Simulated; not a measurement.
# Angle-resolved view of the (100) face of hcp Ru (12-atom slab), part 3 of 3

Aim: the bands that angle-resolved photoemission would see on the (100) face of hcp Ru (12-atom slab), and the vacuum level.

From the literature, measured:
- Work function, clean surface: 5.1 eV (clean surface, handbook value; literature value cited from another work). Quoted in “Oxygen adsorption on the Ru (10 bar 1 0) surface: Anomalous coverage dependence”, 1997, arxiv:cond-mat/9711105.
- Relaxation, d12 change relative to bulk, clean short termination: -10 % (LEED I-V analysis; clean single crystal, measured hot to avoid hydrogen; 430 K; from LEED I-V fit at 430 K to avoid hydrogen; thermal and zero-point effects not removed). “Oxygen adsorption on the Ru (10 bar 1 0) surface: Anomalous coverage dependence”, 1997, arxiv:cond-mat/9711105.

DFT, PBEsol, plane-wave PAW, default files, scalar-relativistic.

So far, work function, upper face (eV): step 2 (relaxing the atoms) 4.92.

### 3. Layer-resolved bands, DOS and potential (continued)

The planar mean, electrostatic potential oscillates, so the rows of the table below give means over windows of 2.34 Å about each position, cut where the curve ends. Its maxima inside the range that stand out by 2 % of the span (Å: eV): 8.1: -6.38, 10.3: -5.95, 12.7: -5.60, 15.2: -5.95, 17.4: -6.38. Its minima: 6.9: -24.2, 9.2: -22.5, 11.6: -22.1, 13.9: -22.1, 16.3: -22.5, 18.6: -24.2.

From the Fermi level. Table of planar mean, electrostatic potential by z; means over each step:

```
z (Å)  planar mean, electrostatic potential (eV)
 1.17                                       4.89
 3.51                                       4.85
 5.85                                      -5.48
 8.19                                      -15.6
10.53                                      -14.7
12.87                                      -14.6
15.21                                      -14.8
17.55                                      -15.8
19.89                                      -2.55
22.23                                       4.87
24.57                                       4.89
```

Shapes are the site's partial DOS without matrix elements, which overweights lines from ligand s bands. Intensity, Ru L-beta2 against emission energy less the core level's binding energy, zero at the Fermi level; read off at these points:

emission energy less the core level's binding energy (eV), intensity, Ru L-beta2 (% of the unpolarised maximum) and a bar:
```
     -9.5        7.4 
     -9.0        9.1 #
     -8.5       11.4 #
     -8.0       14.7 ##
     -7.5       19.8 ####
     -7.0       27.6 #######
     -6.5       39.0 ##########
     -6.0       53.1 ###############
     -5.5       66.3 ###################
     -5.0       76.2 ######################
     -4.5       83.3 #########################
     -4.0       89.2 ###########################
     -3.5       94.2 ############################
     -3.0       98.2 #############################
     -2.5      100.0 ##############################
     -2.0       97.8 #############################
     -1.5       90.8 ###########################
     -1.0       79.7 #######################
     -0.5       65.6 ###################
      0.0       49.6 ##############
      0.5       34.7 #########
      1.0       23.9 #####
```

Window up to 0.4 eV. Shell moments, by row:

```csv
element,shell,occupied states an atom,centre of occupied part (eV),rms width of occupied part (eV),centre up to the window's top (eV),rms width up to the window's top (eV)
Ru,5s,0.7458,-4.259,2.05,-4.093,2.184
Ru,5p*,0.1359,-2.624,1.713,-2.391,1.818
Ru,4d,7.117,-3.065,1.697,-2.853,1.829
```

Shapes are the site's partial DOS without matrix elements, which overweights lines from ligand s bands. Emission peaks, by row:

| line | energy (eV) | height (%) |
| --- | --- | --- |
| Ru L-beta2 | -2.5 | 100 |

The spectra weight each projected shell by its atomic cross section (Dirac–Hartree–Slater) and angular factor, for linear light with the analyser at 54.7° from the polarisation. Broadening, on top of any smearing of the DOS itself: a Gaussian of 0.6 eV and a Lorentzian of 0.1 eV plus 0.05 times the binding energy (full widths), Fermi edge at 77 K. Each atom is damped by exp[−depth/(λ cos θ)], θ = 0° from the normal, λ from the universal curve. Curves are cut 10 eV under the photon energy, above any shell that the free atom's threshold puts out of reach, or at the lower edge of the window: 9.8 eV at 21.2 eV, 9.8 eV at 40.8 eV, 9.8 eV at 1486.7 eV, 9.8 eV at 2150 eV and 9.8 eV at 8047.8 eV. A star in tables and legends marks shells that hold the states left over by the projection (1.1 % of the filled ones), a stand-in for orbitals that the files don't project on. Dipole terms alone, which is rough above 3 keV; no background, satellites or final-state effects.

How the area divides among the shells (%):

```
shell  21.2 eV  40.8 eV  1486.7 eV  2150 eV  8047.8 eV
Ru 5s      0.0      0.1        2.0      2.9       17.6
Ru 4d     99.9     99.9       97.9     96.9       81.9
```

Regions along c: top from 16.3 to 22.8 Å, middle from 10.2 to 15.3 Å.

States with weight above 0.08 nearest the zero at Y of the zone, within the window kept, -7.9 to 0.7 eV (levels that the program groups as degenerate share a row):

```
E (eV)  weight, total  weight, top  weight, middle
 -1.32           2.00         0.42            0.75
 -1.14           2.00         0.18            1.17
 -0.88           2.00         0.96            0.03
 -0.77           2.00         0.70            0.43
 -0.18           2.00         0.62            0.60
  0.28           2.00         0.80            0.09
  0.47           2.00         0.71            0.41
  0.48           2.00         0.52            0.61
  0.49           2.00         0.04            1.67
  0.72           2.00         0.23            1.21
```

States with weight above 0.08 nearest the zero at S of the zone, within the window kept, -7.9 to 0.7 eV (levels that the program groups as degenerate share a row):

```
E (eV)  weight, total  weight, top  weight, middle
 -1.77           2.00         0.61            0.35
 -1.69           2.00         0.41            1.06
 -1.27           2.00         0.42            0.68
 -1.22           2.00         0.28            1.26
 -1.01           2.00         0.54            0.71
 -0.95           2.00         0.79            0.33
 -0.45           2.00         0.47            0.69
 -0.18           2.00         0.67            0.39
  0.53           2.00         0.42            0.71
  0.72           2.00         0.63            0.51
```

The largest force component on a free atom is 0.062 eV/Å, so the geometry isn't quite at rest for these settings. At the Fermi level the DOS is 15.90 states/eV a cell, and on the broadened curves Ru 4d holds 93 % of the total there.

### 4. Summary of results

* work function: 4.89 eV
* Ru 4d centre of the filled part above −10 eV, from the plotted curve, middle: -3.15 eV
* Ru 4d centre of the filled part above −10 eV, from the plotted curve, layer 1: -2.59 eV
* Ru 4d centre of the filled part above −10 eV, from the plotted curve, layer 3: -3.39 eV

What this shows: The Fermi level of the (100) face of hcp Ru (12-atom slab) lies 4.89 eV below the vacuum. Only the strongest levels a point were stored, too few to count surface states. At 21.2 eV the valence spectrum has its highest listed peaks within 9.35 eV at 2.2 eV (Ru 4d) and 5.2 eV (Ru 4d). At 1486.7 eV the valence spectrum has its highest listed peaks within 9.35 eV at 2.2 eV (Ru 4d) and 5.3 eV (Ru 4d). The shell named is the one with most of the intensity, cross sections included, not always the one with most states there. In the main run, from 1486.7 eV towards hard X-rays the Ru 5s share grows by 16 points, as its cross section falls more slowly with photon energy than those of the shells it gains on. Against experiment, the work function is 4.89 eV here and 5.10 eV measured (quoted in “Oxygen adsorption on the Ru (10 bar 1 0) surface: Anomalous coverage dependence”, 1997, arxiv:cond-mat/9711105), 0.21 eV lower in the calculation. The slab's own atoms span 12.2 Å, so bulk bands appear as a few quantum-well levels, and states of the two faces can mix.

Wall times of the underlying runs (PBEsol, Ru, 12 atoms, cutoff 420 eV), all on 4 threads of Arm Neoverse V1, shared host:

| run | k-mesh | wall time |
| --- | --- | --- |
| relaxation of atoms | 12×8×1 | 70 s |
| SCF, states at listed k-points, fields at the nuclei and DOS | 14×10×1 | 59 s |

[Logs are printed without paths, hosts, clocks, repeated set-up lines and the standing remarks that a program may print on its own settings, such as how far it seeks lower states.]

[Hosts, paths, dates, database ids (printed as entryN), source tags and the programs' standing remarks are cut or masked in the printed files.]

[Maps of the electrostatic potential energy from the program leave out the sawtooth potential of an applied field or a dipole correction, so their vacuum need not be flat; work functions include it.]
